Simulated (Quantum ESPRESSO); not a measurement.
# MoSe2: band edges against volume, part 2 of 3

How do the gap and the masses of MoSe2 follow its volume? The cell was relaxed beforehand at this level; its volume lies 0.3 % over that of the starting entry.

Quantum ESPRESSO 7.5; DFT PBEsol, scalar-relativistic, plane waves, GBRV ultrasoft pseudopotentials.

So far, gap (eV): step 4 (band edges, V/V0 = 1) 0.874; step 6 (cell volume -2.0 %) 0.787; step 8 (cell volume +2.0 %) 0.963.

The database entry behind the starting cell has ideal inner coordinates that were not refined, so it need not match the best structure at ambient conditions.

## (10) Band edges, V/V0 = 0.96

Input file bands.in:

```
 &control
  verbosity = 'high'
    calculation='bands',
    prefix='x',
    outdir='./tmp',
    pseudo_dir='./pseudo',
 /
 &system
  nbnd = 38
    ibrav=0,
    nat=6,
    ntyp=2,
    ecutwfc=40.0,
    ecutrho=240.0,
    occupations='smearing',
    smearing='gaussian',
    degauss=0.001,
 /
 &electrons
  diago_full_acc = .true.
  diago_thr_init = 1.0d-9
    conv_thr=1.0d-10,
    mixing_beta=0.7,
    electron_maxstep=100,
 /
  ATOMIC_SPECIES
 Mo     95.9500  Mo.upf
 Se     78.9710  Se.upf
CELL_PARAMETERS angstrom
     3.251744334    0.000000000    0.000000000
    -1.625872167    2.816093201    0.000000000
     0.000000000    0.000000000   12.702894806
ATOMIC_POSITIONS crystal
 Mo     0.333333333   0.666666667   0.250000000
 Mo     0.666666667   0.333333333   0.750000000
 Se     0.333333333   0.666666667   0.618780563
 Se     0.666666667   0.333333333   0.118780562
 Se     0.333333333   0.666666667   0.881219437
 Se     0.666666667   0.333333333   0.381219437
K_POINTS crystal
 106
  -0.369632879  0.184816439  0.000000000 1
  -0.348931632  0.174465816  0.000000000 1
  -0.369632879  0.202744246  0.000000000 1
  -0.369632879  0.184816439  0.080869140 1
  -0.354994887  0.190174317  0.000000000 1
  -0.354994887  0.164820570  0.000000000 1
  -0.354994887  0.177497443  0.057183117 1
  -0.354994887  0.177497443 -0.057183117 1
      [... 98 more points cut here ...]
```

Command:

```bash
$ OMP_NUM_THREADS=1 mpirun -n 4 pw.x -nk 4 -in bands.in > bands.out
```

Wall time 88 s (4 MPI ranks of Arm Neoverse V1, shared host); peak memory 0.12 GiB.

Principal masses from central differences at 0.008 and 0.03 1/Å; none where several bands meet, where no mass tensor could be fitted or where the gap at the point is too small for a parabola; 0.04 and 0.08 1/Å away from Γ, extrapolated to zero step, since the plane-wave count jumps with k. Band extrema:

```
      band     point       k1      k2  k3  valleys in the zone  degeneracy  E - E_VBM (eV)  direct gap there (eV)  m1 (m_e)  m2 (m_e)  m3 (m_e)  DOS mass of one valley (m_e)  conductivity mass (m_e)  non-parabolicity (1/eV)
conduction  Γ-K 0.55  -0.3696  0.1848   0                    6           1          0.7008                   1.77     0.438     0.439     0.629                         0.495                    0.488                        -
   valence         Γ        0       0   0                    1           1               0                  2.549     0.773     0.773      1.52                         0.968                    0.924                        -
```

The gap is 0.701 eV, -174 meV against the first member of the series.

## (11) Cell, V/V0 = 1.04

The cell differs from the one that the last finished run ended in (a 3.252 → 3.310 Å, b 3.252 → 3.310 Å, c 12.703 → 13.279 Å).

Input file relax.in:

```
 &control
    calculation='vc-relax',
    prefix='x',
    outdir='./tmp',
    pseudo_dir='./pseudo',
    tprnfor=.true.,
    tstress=.true.,
    forc_conv_thr=1.5d-04,
    etot_conv_thr=1.0d-06,
    nstep=40,
 /
 &system
    ibrav=0,
    nat=6,
    ntyp=2,
    ecutwfc=40.0,
    ecutrho=240.0,
    occupations='smearing',
    smearing='gaussian',
    degauss=0.001,
 /
 &electrons
    conv_thr=1.0d-10,
    mixing_beta=0.7,
    electron_maxstep=100,
 /
 &ions
 /
 &cell
    press_conv_thr=0.1,
    cell_dofree='shape',
 /
ATOMIC_SPECIES
 Mo     95.9500  Mo.upf
 Se     78.9710  Se.upf
CELL_PARAMETERS angstrom
     3.310333766    0.000000000    0.000000000
    -1.655166883    2.866833136    0.000000000
     0.000000000    0.000000000   13.278653080
ATOMIC_POSITIONS crystal
 Mo     0.333333333   0.666666667   0.250000000
 Mo     0.666666667   0.333333333   0.750000000
 Se     0.333333333   0.666666667   0.622993862
 Se     0.666666667   0.333333333   0.122993861
 Se     0.333333333   0.666666667   0.877006138
 Se     0.666666667   0.333333333   0.377006138
K_POINTS automatic
 9 9 2 0 0 0
```

Command:

```bash
$ OMP_NUM_THREADS=1 mpirun -n 4 pw.x -nk 4 -in relax.in > relax.out
```

Run time: 3.1 min. Hardware: 4 MPI ranks; peak memory 0.14 GiB; 12 min of CPU time.

The pressure is -0.62 GPa.

## (12) Band edges, V/V0 = 1.04

Input file bands.in:

```
 &control
  verbosity = 'high'
    calculation='bands',
    prefix='x',
    outdir='./tmp',
    pseudo_dir='./pseudo',
 /
 &system
  nbnd = 38
    ibrav=0,
    nat=6,
    ntyp=2,
    ecutwfc=40.0,
    ecutrho=240.0,
    occupations='smearing',
    smearing='gaussian',
    degauss=0.001,
 /
 &electrons
  diago_full_acc = .true.
  diago_thr_init = 1.0d-9
    conv_thr=1.0d-10,
    mixing_beta=0.7,
    electron_maxstep=100,
 /
  ATOMIC_SPECIES
 Mo     95.9500  Mo.upf
 Se     78.9710  Se.upf
CELL_PARAMETERS angstrom
     3.274456706    0.000000000    0.000000000
    -1.637228353    2.835762691    0.000000000
     0.000000000    0.000000000   13.571226135
ATOMIC_POSITIONS crystal
 Mo     0.333333333   0.666666667   0.250000000
 Mo     0.666666667   0.333333333   0.750000000
 Se     0.333333333   0.666666667   0.627446844
 Se     0.666666667   0.333333333   0.127446843
 Se     0.333333333   0.666666667   0.872553156
 Se     0.666666667   0.333333333   0.372553156
K_POINTS crystal
 212
  -0.364501481  0.182250740  0.000000000 1
  -0.343655642  0.171827821  0.000000000 1
  -0.364501481  0.200303766  0.000000000 1
  -0.364501481  0.182250740  0.086397109 1
  -0.349761247  0.187646040  0.000000000 1
  -0.349761247  0.162115206  0.000000000 1
  -0.349761247  0.174880623  0.061091982 1
  -0.349761247  0.174880623 -0.061091982 1
      [... 204 more points cut here ...]
```

Command:

```bash
$ OMP_NUM_THREADS=1 mpirun -n 4 pw.x -nk 4 -in bands.in > bands.out
```

Run time: 3 min. Hardware: 4 MPI ranks; peak memory 0.12 GiB; 12 min of CPU time.

Principal masses from central differences at 0.008 and 0.03 1/Å; none where several bands meet, where no mass tensor could be fitted or where the gap at the point is too small for a parabola; 0.04 and 0.08 1/Å away from Γ, extrapolated to zero step, since the plane-wave count jumps with k. Band extrema:

```
      band     point       k1      k2  k3  valleys in the zone  degeneracy  E - E_VBM (eV)  direct gap there (eV)  m1 (m_e)  m2 (m_e)  m3 (m_e)  DOS mass of one valley (m_e)  conductivity mass (m_e)  non-parabolicity (1/eV)
conduction  Γ-K 0.55  -0.3645  0.1823   0                    6           1           1.052                  1.933     0.494     0.542     0.736                         0.582                    0.574                        -
   valence         Γ        0       0   0                    1           1               0                  2.751      1.01      1.21      1.21                          1.14                     1.14                        -
conduction         K   0.3333  0.3333   0                    2           2           1.362                  1.503         -         -         -                             -                        -                        -
   valence         K   0.3333  0.3333   0                    2           1         -0.1404                  1.503     0.627     0.627      2.05                          0.93                    0.816                        -
```

The gap is 1.052 eV, +178 meV against the first member of the series.

## (13) Cell, V/V0 = 0.94

The cell differs from the one that the last finished run ended in (a 3.274 → 3.201 Å, b 3.274 → 3.201 Å, c 13.571 → 12.839 Å).

Changes to relax.in since step 11:

```diff
@@ -36,5 +36,5 @@
 CELL_PARAMETERS angstrom
-     3.310333766    0.000000000    0.000000000
-    -1.655166883    2.866833136    0.000000000
-     0.000000000    0.000000000   13.278653080
+     3.200638478    0.000000000    0.000000000
+    -1.600319239    2.771834230    0.000000000
+     0.000000000    0.000000000   12.838635313
 ATOMIC_POSITIONS crystal
```

Command:

```bash
$ OMP_NUM_THREADS=1 mpirun -n 4 pw.x -nk 4 -in relax.in > relax.out
```

Run time: 2.6 min. Hardware: 4 MPI ranks; peak memory 0.12 GiB; 10 min of CPU time.

The pressure is 2.61 GPa.

## (14) Band edges, V/V0 = 0.94

Input file bands.in:

```
 &control
  verbosity = 'high'
    calculation='bands',
    prefix='x',
    outdir='./tmp',
    pseudo_dir='./pseudo',
 /
 &system
  nbnd = 38
    ibrav=0,
    nat=6,
    ntyp=2,
    ecutwfc=40.0,
    ecutrho=240.0,
    occupations='smearing',
    smearing='gaussian',
    degauss=0.001,
 /
 &electrons
  diago_full_acc = .true.
  diago_thr_init = 1.0d-9
    conv_thr=1.0d-10,
    mixing_beta=0.7,
    electron_maxstep=100,
 /
  ATOMIC_SPECIES
 Mo     95.9500  Mo.upf
 Se     78.9710  Se.upf
CELL_PARAMETERS angstrom
     3.240321919    0.000000000    0.000000000
    -1.620160960    2.806201098    0.000000000
     0.000000000    0.000000000   12.526097549
ATOMIC_POSITIONS crystal
 Mo     0.333333333   0.666666667   0.250000000
 Mo     0.666666667   0.333333333   0.750000000
 Se     0.333333333   0.666666667   0.616807359
 Se     0.666666667   0.333333333   0.116807358
 Se     0.333333333   0.666666667   0.883192641
 Se     0.666666667   0.333333333   0.383192641
K_POINTS crystal
 106
  -0.370279400  0.185139700  0.000000000 1
  -0.349650870  0.174825435  0.000000000 1
  -0.370279400  0.203004531  0.000000000 1
  -0.370279400  0.185139700  0.079743614 1
  -0.355692826  0.190478756  0.000000000 1
  -0.355692826  0.165214070  0.000000000 1
  -0.355692826  0.177846413  0.056387250 1
  -0.355692826  0.177846413 -0.056387250 1
      [... 98 more points cut here ...]
```

Command:

```bash
$ OMP_NUM_THREADS=1 mpirun -n 4 pw.x -nk 4 -in bands.in > bands.out
```

The job ended after 83 s (4 MPI ranks; peak memory 0.12 GiB; 5.5 min of CPU time).

Principal masses from central differences at 0.008 and 0.03 1/Å; none where several bands meet, where no mass tensor could be fitted or where the gap at the point is too small for a parabola; 0.04 and 0.08 1/Å away from Γ, extrapolated to zero step, since the plane-wave count jumps with k. Band extrema:

```
      band     point       k1      k2  k3  valleys in the zone  degeneracy  E - E_VBM (eV)  direct gap there (eV)  m1 (m_e)  m2 (m_e)  m3 (m_e)  DOS mass of one valley (m_e)  conductivity mass (m_e)  non-parabolicity (1/eV)
conduction  Γ-K 0.56  -0.3703  0.1851   0                    6           1          0.6165                  1.722     0.415     0.425     0.601                         0.474                    0.467                        -
   valence         Γ        0       0   0                    1           1               0                  2.515     0.699     0.699      1.74                         0.947                    0.873                        -
```

The gap is 0.617 eV, -258 meV against the first member of the series.

## (15) Cell, V/V0 = 1.06

The cell differs from the one that the last finished run ended in (a 3.240 → 3.331 Å, b 3.240 → 3.331 Å, c 12.526 → 13.363 Å).

Changes to relax.in since step 13:

```diff
@@ -36,5 +36,5 @@
 CELL_PARAMETERS angstrom
-     3.200638478    0.000000000    0.000000000
-    -1.600319239    2.771834230    0.000000000
-     0.000000000    0.000000000   12.838635313
+     3.331419263    0.000000000    0.000000000
+    -1.665709632    2.885093712    0.000000000
+     0.000000000    0.000000000   13.363232769
 ATOMIC_POSITIONS crystal
```

Command:

```bash
$ OMP_NUM_THREADS=1 mpirun -n 4 pw.x -nk 4 -in relax.in > relax.out
```

Run time: 3.1 min. Hardware: 4 MPI ranks; peak memory 0.14 GiB; 12 min of CPU time.

The pressure is -0.70 GPa.

## (16) Band edges, V/V0 = 1.06

Input file bands.in:

```
 &control
  verbosity = 'high'
    calculation='bands',
    prefix='x',
    outdir='./tmp',
    pseudo_dir='./pseudo',
 /
 &system
  nbnd = 38
    ibrav=0,
    nat=6,
    ntyp=2,
    ecutwfc=40.0,
    ecutrho=240.0,
    occupations='smearing',
    smearing='gaussian',
    degauss=0.001,
 /
 &electrons
  diago_full_acc = .true.
  diago_thr_init = 1.0d-9
    conv_thr=1.0d-10,
    mixing_beta=0.7,
    electron_maxstep=100,
 /
  ATOMIC_SPECIES
 Mo     95.9500  Mo.upf
 Se     78.9710  Se.upf
CELL_PARAMETERS angstrom
     3.275402193    0.000000000    0.000000000
    -1.637701097    2.836581506    0.000000000
     0.000000000    0.000000000   13.824226720
ATOMIC_POSITIONS crystal
 Mo     0.333333333   0.666666667   0.250000000
 Mo     0.666666667   0.333333333   0.750000000
 Se     0.333333333   0.666666667   0.629719161
 Se     0.666666667   0.333333333   0.129719160
 Se     0.333333333   0.666666667   0.870280839
 Se     0.666666667   0.333333333   0.370280839
K_POINTS crystal
 212
  -0.362851782  0.181425891  0.000000000 1
  -0.341999924  0.170999962  0.000000000 1
  -0.362851782  0.199484130  0.000000000 1
  -0.362851782  0.181425891  0.088007761 1
  -0.348107291  0.186822749  0.000000000 1
  -0.348107291  0.161284543  0.000000000 1
  -0.348107291  0.174053646  0.062230884 1
  -0.348107291  0.174053646 -0.062230884 1
      [... 204 more points cut here ...]
```

Command:

```bash
$ OMP_NUM_THREADS=1 mpirun -n 4 pw.x -nk 4 -in bands.in > bands.out
```

The job ended after 3 min (4 MPI ranks; peak memory 0.12 GiB; 12 min of CPU time).

Principal masses from central differences at 0.008 and 0.03 1/Å; none where several bands meet, where no mass tensor could be fitted or where the gap at the point is too small for a parabola; 0.04 and 0.08 1/Å away from Γ, extrapolated to zero step, since the plane-wave count jumps with k. Band extrema:

```
      band     point       k1      k2  k3  valleys in the zone  degeneracy  E - E_VBM (eV)  direct gap there (eV)  m1 (m_e)  m2 (m_e)  m3 (m_e)  DOS mass of one valley (m_e)  conductivity mass (m_e)  non-parabolicity (1/eV)
conduction  Γ-K 0.54  -0.3629  0.1814   0                    6           1           1.141                   1.97     0.505     0.575     0.759                         0.604                    0.596                        -
   valence         Γ        0       0   0                    1           1               0                  2.812     0.954      1.37      1.37                          1.21                      1.2                        -
conduction         K   0.3333  0.3333   0                    2           2           1.416                   1.51         -         -         -                             -                        -                        -
   valence         K   0.3333  0.3333   0                    2           1         -0.0941                   1.51     0.627     0.628      2.48                         0.992                    0.836                        -
```

The gap is 1.141 eV, +266 meV against the first member of the series.

## (17) Cell, V/V0 = 0.91

The cell differs from the one that the last finished run ended in (a 3.275 → 3.166 Å, b 3.275 → 3.166 Å, c 13.824 → 12.701 Å).

Changes to relax.in since step 15:

```diff
@@ -36,5 +36,5 @@
 CELL_PARAMETERS angstrom
-     3.331419263    0.000000000    0.000000000
-    -1.665709632    2.885093712    0.000000000
-     0.000000000    0.000000000   13.363232769
+     3.166220343    0.000000000    0.000000000
+    -1.583110172    2.742027251    0.000000000
+     0.000000000    0.000000000   12.700574771
 ATOMIC_POSITIONS crystal
```

Command:

```bash
$ OMP_NUM_THREADS=1 mpirun -n 4 pw.x -nk 4 -in relax.in > relax.out
```

Run time: 2.6 min. Hardware: 4 MPI ranks; peak memory 0.12 GiB.

The pressure is 4.91 GPa.

## (18) Band edges, V/V0 = 0.91

Input file bands.in:

```
 &control
  verbosity = 'high'
    calculation='bands',
    prefix='x',
    outdir='./tmp',
    pseudo_dir='./pseudo',
 /
 &system
  nbnd = 38
    ibrav=0,
    nat=6,
    ntyp=2,
    ecutwfc=40.0,
    ecutrho=240.0,
    occupations='smearing',
    smearing='gaussian',
    degauss=0.001,
 /
 &electrons
  diago_full_acc = .true.
  diago_thr_init = 1.0d-9
    conv_thr=1.0d-10,
    mixing_beta=0.7,
    electron_maxstep=100,
 /
  ATOMIC_SPECIES
 Mo     95.9500  Mo.upf
 Se     78.9710  Se.upf
CELL_PARAMETERS angstrom
     3.218799087    0.000000000    0.000000000
    -1.609399544    2.787561779    0.000000000
     0.000000000    0.000000000   12.289038546
ATOMIC_POSITIONS crystal
 Mo     0.333333333   0.666666667   0.250000000
 Mo     0.666666667   0.333333333   0.750000000
 Se     0.333333333   0.666666667   0.614024911
 Se     0.666666667   0.333333333   0.114024910
 Se     0.333333333   0.666666667   0.885975089
 Se     0.666666667   0.333333333   0.385975089
K_POINTS crystal
 106
  -0.370501758  0.185250879  0.000000000 1
  -0.350010246  0.175005123  0.000000000 1
  -0.370501758  0.202997048  0.000000000 1
  -0.370501758  0.185250879  0.078234449 1
  -0.356012071  0.190554472  0.000000000 1
  -0.356012071  0.165457599  0.000000000 1
  -0.356012071  0.178006036  0.055320110 1
  -0.356012071  0.178006036 -0.055320110 1
      [... 98 more points cut here ...]
```

Command:

```bash
$ OMP_NUM_THREADS=1 mpirun -n 4 pw.x -nk 4 -in bands.in > bands.out
```

Wall time 82 s (4 MPI ranks); peak memory 0.12 GiB.

Principal masses from central differences at 0.008 and 0.03 1/Å; none where several bands meet, where no mass tensor could be fitted or where the gap at the point is too small for a parabola; 0.04 and 0.08 1/Å away from Γ, extrapolated to zero step, since the plane-wave count jumps with k. Band extrema:

```
      band     point       k1      k2  k3  valleys in the zone  degeneracy  E - E_VBM (eV)  direct gap there (eV)  m1 (m_e)  m2 (m_e)  m3 (m_e)  DOS mass of one valley (m_e)  conductivity mass (m_e)  non-parabolicity (1/eV)
conduction  Γ-K 0.56  -0.3705  0.1853   0                    6           1          0.4916                  1.644     0.383     0.405     0.559                         0.442                    0.436                        -
   valence         Γ        0       0   0                    1           1               0                  2.477      0.61      0.61      2.23                         0.939                    0.804                        -
```

The gap is 0.492 eV, -383 meV against the first member of the series.

(Part 2 of 3 ends here.)

[Launcher and loader lines and one remark on files are left out of these logs.]

[Logs are printed without paths, hosts, clocks, repeated set-up lines and the standing remarks that a program may print on its own settings, such as how far it seeks lower states.]

[Hosts, paths, dates, database ids (printed as entryN), source tags and the programs' standing remarks are cut or masked in the printed files.]
